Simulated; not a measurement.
## C (Fd-3m): H_i (antibonding, by C), q = +1

How does the lattice of C (Fd-3m) respond to H_i (antibonding, by C) at charge +1, and which states lie at the filling edge? The model is a cell of 128 host atoms with 1 H put in.

Main program and level: unnamed code; plane-wave PAW DFT, PBEsol; relaxation and single points of a defect supercell at fixed charge in a uniform background.

### Step 1. The starting structure

The cell holds 129 atoms: 128 C and 1 H. Its edges and angles: a = 10.052 Å, b = 10.052 Å, c = 10.052 Å, α = 60.0°, β = 60.0°, γ = 60.0°. It derives from C (space group Fd-3m). Nearest the centre at fractional (0.634, 0.455, 0.455): H129 at 0.00 Å, C85 at 1.10 Å, C86 at 1.57 Å, C84 at 1.57 Å, C78 at 1.57 Å, C117 at 1.74 Å, C115 at 1.74 Å, C109 at 1.74 Å. The cell carries charge +1.

Known beforehand: the electronic dielectric constant, 5.87, and the static one, 5.87, from a response run on this crystal (DFPT, PBEsol) at that run's own cell.

The cell's shortest repeat is 10.1 Å.

### Step 2. Relaxing the atoms, PBEsol

Each atom starts 0.05 Å or so off its site in a random direction: a symmetric start keeps its symmetry, and would miss off-centre moves and Jahn–Teller distortions. Forces are taken at one point at (¼, ¼, ¼). The cell holds 1 electron fewer than the neutral one, with a uniform background that keeps it neutral on the whole.

The input, qp1.relax/input.yaml:

```yaml
crystal:
  lattice:
    - [0.0, 7.10752372, 7.10752372]
    - [7.10752372, 0.0, 7.10752372]
    - [7.10752372, 7.10752372, 0.0]
  atoms:
    - { symbol: C, position: [0.0, 0.0, 0.0] }
    - { symbol: C, position: [0.0625, 0.0625, 0.0625] }
[... 8 atom lines left out ...]
    - { symbol: C, position: [0.0, 0.25, 0.25] }
    - { symbol: C, position: [0.0625, 0.3125, 0.3125] }
    - { symbol: C, position: [0.0, 0.25, 0.5] }
[... 5 atom lines left out ...]
    - { symbol: C, position: [0.0, 0.5, 0.25] }
[... 26 atom lines left out ...]
    - { symbol: C, position: [0.3125, 0.3125, 0.5625] }
[... 1 atom line left out ...]
    - { symbol: C, position: [0.3125, 0.3125, 0.8125] }
[... 3 atom lines left out ...]
    - { symbol: C, position: [0.3125, 0.5625, 0.3125] }
    - { symbol: C, position: [0.25, 0.5, 0.5] }
    - { symbol: C, position: [0.3125, 0.5625, 0.5625] }
    - { symbol: C, position: [0.25, 0.5, 0.75] }
    - { symbol: C, position: [0.3125, 0.5625, 0.8125] }
[... 3 atom lines left out ...]
    - { symbol: C, position: [0.3125, 0.8125, 0.3125] }
    - { symbol: C, position: [0.25, 0.75, 0.5] }
    - { symbol: C, position: [0.3125, 0.8125, 0.5625] }
[... 7 atom lines left out ...]
    - { symbol: C, position: [0.5625, 0.0625, 0.5625] }
[... 1 atom line left out ...]
    - { symbol: C, position: [0.5625, 0.0625, 0.8125] }
[... 3 atom lines left out ...]
    - { symbol: C, position: [0.5625, 0.3125, 0.3125] }
    - { symbol: C, position: [0.5, 0.25, 0.5] }
    - { symbol: C, position: [0.5625, 0.3125, 0.5625] }
    - { symbol: C, position: [0.5, 0.25, 0.75] }
    - { symbol: C, position: [0.5625, 0.3125, 0.8125] }
[... 2 atom lines left out ...]
    - { symbol: C, position: [0.5, 0.5, 0.25] }
    - { symbol: C, position: [0.5625, 0.5625, 0.3125] }
    - { symbol: C, position: [0.5, 0.5, 0.5] }
    - { symbol: C, position: [0.5625, 0.5625, 0.5625] }
    - { symbol: C, position: [0.5, 0.5, 0.75] }
    - { symbol: C, position: [0.5625, 0.5625, 0.8125] }
[... 1 atom line left out ...]
    - { symbol: C, position: [0.5625, 0.8125, 0.0625] }
    - { symbol: C, position: [0.5, 0.75, 0.25] }
    - { symbol: C, position: [0.5625, 0.8125, 0.3125] }
    - { symbol: C, position: [0.5, 0.75, 0.5] }
    - { symbol: C, position: [0.5625, 0.8125, 0.5625] }
[... 7 atom lines left out ...]
    - { symbol: C, position: [0.8125, 0.0625, 0.5625] }
[... 4 atom lines left out ...]
    - { symbol: C, position: [0.75, 0.25, 0.25] }
    - { symbol: C, position: [0.8125, 0.3125, 0.3125] }
    - { symbol: C, position: [0.75, 0.25, 0.5] }
    - { symbol: C, position: [0.8125, 0.3125, 0.5625] }
    - { symbol: C, position: [0.75, 0.25, 0.75] }
[... 2 atom lines left out ...]
    - { symbol: C, position: [0.8125, 0.5625, 0.0625] }
    - { symbol: C, position: [0.75, 0.5, 0.25] }
    - { symbol: C, position: [0.8125, 0.5625, 0.3125] }
    - { symbol: C, position: [0.75, 0.5, 0.5] }
    - { symbol: C, position: [0.8125, 0.5625, 0.5625] }
[... 4 atom lines left out ...]
    - { symbol: C, position: [0.75, 0.75, 0.25] }
[... 5 atom lines left out ...]
    - { symbol: H, position: [0.634029, 0.455324, 0.455324] }
  host:
    repeats: [4, 4, 4]
    atoms:
      - { symbol: C, position: [0.0, 0.0, 0.0] }
      - { symbol: C, position: [0.25, 0.25, 0.25] }
total_charge: 1
basis:
  ecutwfc: 420
  xc_grid: 2
hamiltonian:
  xc: pbesol
  pseudopotentials: { kind: paw, paw: { folder: soft_1 }, xc_functional: pbe }
kpoints:
  mp_grid: { grid: [1, 1, 1], shift: [0.25, 0.25, 0.25] }
scf:
  occupations: { method: fixed }
  max_iter: 60
output:
  forces: true
  charged_corrections:
    epsilon: 5.87
    static_epsilon: 5.87
    defect_position: [0.634029, 0.455324, 0.455324]
relax:
  f_tol: 0.02
  max_steps: 80
  random_displacement: { amplitude: 0.05, seed: 638 }
checkpoint:
  write: "../qp1.relax.run"
  compress: false
  write_wavefunctions: true
  write_every: 100000
```

Command:

```console
$ dft run input.yaml --threads 4 --pin off --max-ram 7536MiB --backend cpu --events-out ev --progress --plain --runs-dir out
```

Numbers of over 12 decimals in the logs are rounded to 6 here.

Log:

```text
[... repeated set-up lines and file paths are left out, and long positions are rounded to six places ...]
Engine: dft, aarch64-unknown-linux-gnu
Pseudopotentials: kind: paw
Pseudopotential: C, paw, valence charge 4, recommended cutoff 420 eV (normal), soft_1/C.paw
Pseudopotential: H, paw, valence charge 1, recommended cutoff 420 eV (normal), soft_1/H.paw
Functional definition: PBEsol
  exchange = pbesol_x
  correlation = pbesol_c
Crystal: 129 atoms, lattice volume = 718.100 Å³
Basis set: ecut = 420 eV, 14163 PW (Γ), exchange–correlation on 144×144×144 points (8 copies of the dense FFT grid, shifted against one another)
Bands: 385, of which v1, the nominal top of the filled ones, is band 256 counted from 1 (255 counted from 0)
Symmetry: 1 space group operations
k-points: 1
Non-local potential: C, projectors of the file, l = 0: 2, l = 1: 2, l = 2: 1
Non-local potential: H, projectors of the file, l = 0: 2, l = 1: 1
PAW form: soft (Blöchl's): semilocal exchange-correlation on the pseudo side does not see the compensation charge
PAW frozen core: C, regenerated for the run's functional, and the local potential with it (the file was generated under x = pbe(κ = 0.804, μ = 0.219515), c = pbe(β = 0.066725))
PAW one-centre angular grid: C, 110 points (default); XC on 64 Gauss nodes
PAW one-centre angular grid: H, 110 points (default); XC on 64 Gauss nodes
Initial density: superposition of atomic densities (chi_scale 0.1, normalization cell, long waves kept (reshape's long-wave potential 0.04 eV rms))
Initial wavefunctions: pseudopotential atomic-orbital guess
Functional: x = pbesol(κ = 0.804, μ = 0.123457), c = pbesol(β = 0.046)
SCF iter   1: F=—  HF=-31626.337126 eV  |F-HF|=—  |Δ(HF+E_count)|=         —  Δρ=1.41e-1  dr2=1.01e2  ethr=3.10e-3  ⟨swp⟩=4.0  Hψ=1305  notcnv=0  defer=123
preconditioner: auto → Resta (q_TF=auto, 2.579 Å⁻¹)  ε∞=4.3  [insulator: Δε(μ)=3.274 eV  Ē_g=17.251 eV  n_scr=180 (ndim 8)  ℏωp=31.4 eV  f_vac=0.000  ε∞_Penn≈4.3]
SCF iter   2: F=—  HF=-31598.760250 eV  |F-HF|=—  |Δ(HF+E_count)|=    2.76e1  Δρ=7.65e-2  dr2=3.04e1  ethr=3.10e-3  ⟨swp⟩=3.0  Hψ=655  notcnv=0  defer=124
SCF iter   3: F=—  HF=-31587.023249 eV  |F-HF|=—  |Δ(HF+E_count)|=    1.17e1  Δρ=6.45e-3  dr2=1.39e-1  ethr=3.10e-3  ⟨swp⟩=3.0  Hψ=523  notcnv=0  defer=127
SCF iter   4: F=—  HF=-31587.127499 eV  |F-HF|=—  |Δ(HF+E_count)|=   1.04e-1  Δρ=1.85e-3  dr2=1.87e-2  ethr=2.71e-5  ⟨swp⟩=3.0  Hψ=594  notcnv=0  defer=127
SCF iter   5: F=—  HF=-31587.129860 eV  |F-HF|=—  |Δ(HF+E_count)|=   2.36e-3  Δρ=2.91e-4  dr2=3.33e-4  ethr=3.65e-6  ⟨swp⟩=2.0  Hψ=519  notcnv=0  defer=127
SCF iter   6: F=—  HF=-31587.129474 eV  |F-HF|=—  |Δ(HF+E_count)|=   3.86e-4  Δρ=6.59e-5  dr2=1.74e-5  ethr=6.51e-8  ⟨swp⟩=2.0  Hψ=517  notcnv=0  defer=125
SCF iter   7: F=-31587.129481 eV  HF=-31587.129482 eV  |F-HF|=5.91e-7  |Δ(HF+E_count)|=   7.55e-6  Δρ=1.51e-5  dr2=1.23e-6  ethr=1.95e-9  ⟨swp⟩=4.0  Hψ=943  notcnv=0
SCF 1 converged in 7 iterations: F = -31587.129481 eV  dr2 = 1.23e-6
  greatest PAW one-centre occupation: 0.656 electrons in one spin orbital (limit 2), on the C atom at site 2 (counted from 0), in its partial waves of l = 0
relax step   1: F+E_penalty+E_count = -31587.12948142 eV  Δ(F+E_penalty+E_count) = +0.000e0 eV  max|allowed force component| = 3.588e0 eV/Å  Δτ_max = 0.0000 Å  (7 SCF iters, dr2 threshold 1.00e-5 eV, accepted)
[... the SCF cycles and remarks between the steps are left out from here to the last step ...]
relax step   2: F+E_penalty+E_count = -31593.14237518 eV  Δ(F+E_penalty+E_count) = -6.013e0 eV  max|allowed force component| = 1.996e0 eV/Å  Δτ_max = 0.0711 Å  (5 SCF iters, dr2 threshold 1.00e-4 eV, accepted)
relax step   3: F+E_penalty+E_count = -31594.55263203 eV  Δ(F+E_penalty+E_count) = -1.410e0 eV  max|allowed force component| = 8.573e-1 eV/Å  Δτ_max = 0.2000 Å  (5 SCF iters, dr2 threshold 1.00e-4 eV, accepted)
relax step   4: F+E_penalty+E_count = -31594.85673608 eV  Δ(F+E_penalty+E_count) = -3.041e-1 eV  max|allowed force component| = 1.072e0 eV/Å  Δτ_max = 0.2000 Å  (5 SCF iters, dr2 threshold 1.00e-4 eV, accepted)
relax step   5: F+E_penalty+E_count = -31594.81957428 eV  Δ(F+E_penalty+E_count) = +3.716e-2 eV  max|allowed force component| = 2.938e0 eV/Å  Δτ_max = 0.1931 Å  (5 SCF iters, dr2 threshold 1.00e-4 eV, rejected (line search))
relax step   6: F+E_penalty+E_count = -31594.96602787 eV  Δ(F+E_penalty+E_count) = -1.093e-1 eV  max|allowed force component| = 3.409e-1 eV/Å  Δτ_max = 0.0965 Å  (6 SCF iters, accepted)
relax step   7: F+E_penalty+E_count = -31595.00122285 eV  Δ(F+E_penalty+E_count) = -3.519e-2 eV  max|allowed force component| = 4.357e-1 eV/Å  Δτ_max = 0.1000 Å  (5 SCF iters, dr2 threshold 1.18e-5 eV, accepted)
relax step   8: F+E_penalty+E_count = -31595.00014585 eV  Δ(F+E_penalty+E_count) = +1.077e-3 eV  max|allowed force component| = 7.869e-1 eV/Å  Δτ_max = 0.1015 Å  (4 SCF iters, dr2 threshold 1.92e-5 eV, rejected (line search))
relax step   9: F+E_penalty+E_count = -31595.01665829 eV  Δ(F+E_penalty+E_count) = -1.544e-2 eV  max|allowed force component| = 1.050e-1 eV/Å  Δτ_max = 0.0508 Å  (6 SCF iters, accepted)
relax step  10: F+E_penalty+E_count = -31595.02043148 eV  Δ(F+E_penalty+E_count) = -3.773e-3 eV  max|allowed force component| = 4.075e-2 eV/Å  Δτ_max = 0.0750 Å  (5 SCF iters, dr2 threshold 6.90e-7 eV, accepted)
relax step  11: F+E_penalty+E_count = -31595.02065769 eV  Δ(F+E_penalty+E_count) = -2.262e-4 eV  max|allowed force component| = 7.827e-2 eV/Å  Δτ_max = 0.0576 Å  (5 SCF iters, accepted)
relax step  12: F+E_penalty+E_count = -31595.02467198 eV  Δ(F+E_penalty+E_count) = -4.014e-3 eV  max|allowed force component| = 3.655e-2 eV/Å  Δτ_max = 0.1414 Å  (5 SCF iters, dr2 threshold 9.22e-7 eV, accepted)
relax step  13: F+E_penalty+E_count = -31595.01070509 eV  Δ(F+E_penalty+E_count) = +1.397e-2 eV  max|allowed force component| = 5.805e-1 eV/Å  Δτ_max = 0.1596 Å  (6 SCF iters, rejected (line search))
relax step  14: F+E_penalty+E_count = -31595.02513221 eV  Δ(F+E_penalty+E_count) = -4.602e-4 eV  max|allowed force component| = 3.740e-2 eV/Å  Δτ_max = 0.0460 Å  (6 SCF iters, accepted)
SCF iter   1: F=—  HF=-31595.026296 eV  |F-HF|=—  |Δ(HF+E_count)|=         —  Δρ=3.16e-4  dr2=2.88e-4  ethr=4.97e-7  ⟨swp⟩=5.0  Hψ=728  notcnv=0  defer=127
SCF iter   2: F=—  HF=-31595.026254 eV  |F-HF|=—  |Δ(HF+E_count)|=   4.16e-5  Δρ=1.70e-4  dr2=7.89e-5  ethr=5.63e-8  ⟨swp⟩=2.0  Hψ=394  notcnv=0  defer=125
SCF iter   3: F=—  HF=-31595.025528 eV  |F-HF|=—  |Δ(HF+E_count)|=   7.26e-4  Δρ=1.39e-5  dr2=1.16e-6  ethr=1.54e-8  ⟨swp⟩=2.0  Hψ=519  notcnv=0  defer=122
SCF iter   4: F=-31595.025528 eV  HF=-31595.025528 eV  |F-HF|=1.11e-9  |Δ(HF+E_count)|=   2.78e-7  Δρ=3.31e-6  dr2=4.06e-8  ethr=1.95e-11  ⟨swp⟩=4.0  Hψ=1040  notcnv=0
SCF 15 converged in 4 iterations: F = -31595.025528 eV  dr2 = 4.06e-8
relax step  15: F+E_penalty+E_count = -31595.02552783 eV  Δ(F+E_penalty+E_count) = -3.956e-4 eV  max|allowed force component| = 9.909e-3 eV/Å  Δτ_max = 0.0142 Å  (4 SCF iters, accepted)
NSCF: frozen V_eff on 1 k-points
the band table was solved once a step of the walk had ended and its energy, with any forces and stress, was formed, with the checks that follow a solve (1751 applications of the Hamiltonian). They found nothing against the state; [...]
SCF converged after 4 iterations
Free energy (F): -31595.025528 eV
Harris-Foulkes:  -31595.025528 eV  (|F-HF|=1.11e-9)
Internal energy: -31595.025528 eV  (E = F + TS)
E sigma→0 (E₀):  -31595.025528 eV
Fermi energy:    13.343206 eV
--- Per-component energies (eV) ---
  E_band       = 2284.464670
  E_kinetic    = 11536.236048
  E_local      = -6984.424340  (includes V_loc(G=0)·N_el)
  E_nonlocal   = 2938.160960
  E_hartree    = 1661.979249
  E_xc         = -6075.746347
  E_vxc        = -7527.409697  (∫ρ·V_xc dr)
  E_paw        = -12299.912433  (= ΣΔE_a)
  E_vpaw       = -1002.058650  (= ΣTr[D̂ρ^β])
  E_aug_tail   = 0.001527  (compensation charges beyond the density's cutoff)
  E_ewald      = -22374.021053
  E_core_change = 2.700862  (= ΣΔE_core)
  E_smearing   = -0.000000  (= −TS)
  E_closure    = -0.000000  (closes the sum)
  E_deformation_potential = 21.851357  (in the stress; not in F)
  Σ components = -31595.025528   (vs F -31595.025528, Δ=0.00e0)
--- Forces (eV/Å), atoms counted from 1 ---
  atom   1  C     -0.00026527     0.00033734     0.00233733
  atom   2  C      0.00017617    -0.00098913    -0.00221196
  [... 75 atoms left out ...]
  atom  78  C      0.00109918     0.00068610    -0.00600208
  [... 5 atoms left out ...]
  atom  84  C      0.00012299     0.00063002    -0.00435205
  atom  85  C      0.00024723     0.00415136    -0.00097495
  atom  86  C     -0.00640547    -0.00469747    -0.00029941
  [... 22 atoms left out ...]
  atom 109  C     -0.00097571     0.00270259     0.00656916
  atom 110  C      0.00026762    -0.00283295    -0.00577845
  [... 4 atoms left out ...]
  atom 115  C     -0.00189795     0.00157999     0.00830691
  atom 116  C      0.00290053    -0.00239296    -0.00750736
  atom 117  C     -0.00546647     0.00397293     0.00783985
  [... 11 atoms left out ...]
  atom 129  H      0.00050178     0.00070910    -0.00120306
  max |Σ_I F_I| component: 1.38e-4 eV/Å
--- Charged-cell corrections in eV (Makov–Payne, q = +1.000 e, ε = 5.870) ---
  F (periodic)     = -31595.025528  (uncorrected; the corrections below are reported, never added to it)
  E_corr1          = +0.395605  (monopole, q²α_M/2εL)
  F Makov-Payne    = -31594.629923  (F + E_corr1; no measured alignment; for a localised charge, not one spread in a band: unchecked)
  no potential alignment in this run, which stands beside a crystal: run the host's input off dft write-host-input, and read the two finished runs by dft place-levels (neither reads a slab, a wire or a sheet, whose cell leaves a vacuum)
--- Band table (eV) ---
  k-point 0: bands = ["-8.1586", "-7.3268", "-6.8749", "-6.5838", [... 377 left out ...] "24.4569", "24.4779", "24.5380", "24.5688"]
--- Relaxed structure (15 steps of the walk, 12 accepted, 0 SCFs on fresh bases) ---
  F+E_penalty+E_count = -31595.02552783 eV   max|allowed force component| = 9.909e-3 eV/Å
  atoms:
    - { symbol: C, position: [0.001267, -0.000239, -0.001240] }
    - { symbol: C, position: [0.063812, 0.062305, 0.061302] }
    [... 75 atoms left out ...]
    - { symbol: C, position: [0.562183, 0.306357, 0.560566] }
    [... 5 atoms left out ...]
    - { symbol: C, position: [0.562880, 0.562332, 0.307710] }
    - { symbol: C, position: [0.491526, 0.493198, 0.489547] }
    - { symbol: C, position: [0.570338, 0.572063, 0.570551] }
    [... 22 atoms left out ...]
    - { symbol: C, position: [0.751201, 0.249417, 0.497980] }
    - { symbol: C, position: [0.814167, 0.312364, 0.562089] }
    [... 4 atoms left out ...]
    - { symbol: C, position: [0.750936, 0.499223, 0.249541] }
    - { symbol: C, position: [0.813821, 0.563256, 0.311561] }
    - { symbol: C, position: [0.757242, 0.501400, 0.499509] }
    [... 11 atoms left out ...]
    - { symbol: H, position: [0.593741, 0.470409, 0.529491] }
```

Wall time 2.7 min (4 threads of Arm Neoverse V2, shared host); peak memory 1.8 GiB.

Relaxation path:

| step | energy less that of the first step (eV) | largest force component (eV/Å) |
| --- | --- | --- |
| 1 | 0.0000 | 3.5880 |
| 2 | -6.0129 | 1.9962 |
| 3 | -7.4232 | 0.8573 |
| 4 | -7.7273 | 1.0720 |
| 5 | -7.6901 | 2.9380 |
| 6 | -7.8365 | 0.3409 |
| 7 | -7.8717 | 0.4357 |
| 8 | -7.8707 | 0.7869 |
| 9 | -7.8872 | 0.1050 |
| 10 | -7.8910 | 0.0407 |
| 11 | -7.8912 | 0.0783 |
| 12 | -7.8952 | 0.0366 |
| 13 | -7.8812 | 0.5805 |
| 14 | -7.8957 | 0.0374 |
| 15 | -7.8960 | 0.0099 |

Relaxation steps 5, 8, 13 were tried and not accepted.

The atoms that moved most (Å, from the sites as typed, ahead of the random displacement, the mean shift of all atoms taken out):

| atom | dx | dy | dz | length |
| --- | --- | --- | --- | --- |
| H129 | 0.640 | 0.238 | -0.185 | 0.707 |
| C85 | -0.117 | -0.137 | -0.115 | 0.214 |
| C86 | 0.130 | 0.111 | 0.117 | 0.207 |
| C78 | -0.052 | -0.018 | -0.052 | 0.076 |
| C117 | 0.012 | 0.046 | 0.055 | 0.073 |
| C77 | -0.037 | -0.018 | -0.030 | 0.051 |
| C118 | 0.011 | 0.030 | 0.033 | 0.046 |
| C84 | -0.030 | -0.034 | -0.005 | 0.045 |

The largest force component ends at 0.0099 eV/Å, within the tolerance of 0.02 eV/Å. The energy fell by 7.90 eV, counted from the randomly displaced start.

Neighbours of H129 at the end:

| atom | distance (Å) |
| --- | --- |
| C86 | 1.164 |
| C85 | 1.164 |
| C117 | 1.677 |
| C78 | 1.681 |
| C110 | 2.056 |
| C109 | 2.056 |
| C84 | 2.065 |
| C87 | 2.071 |

Among the atoms that came to bonding distance: C86–H129 1.16 Å (from 1.57).

[end of part 1 of 2]

[Logs are printed without paths, hosts, clocks, repeated set-up lines and the standing remarks that a program may print on its own settings, such as how far it seeks lower states.]

[Hosts, paths, dates, database ids (printed as entryN), source tags and the programs' standing remarks are cut or masked in the printed files.]

[A defect's name tells the site on which it was built; relaxed atoms can leave that site.]

[For some hosts the program warned that the k-mesh of the response run may be too coarse for force constants and the static dielectric constant; such warnings are not shown here.]
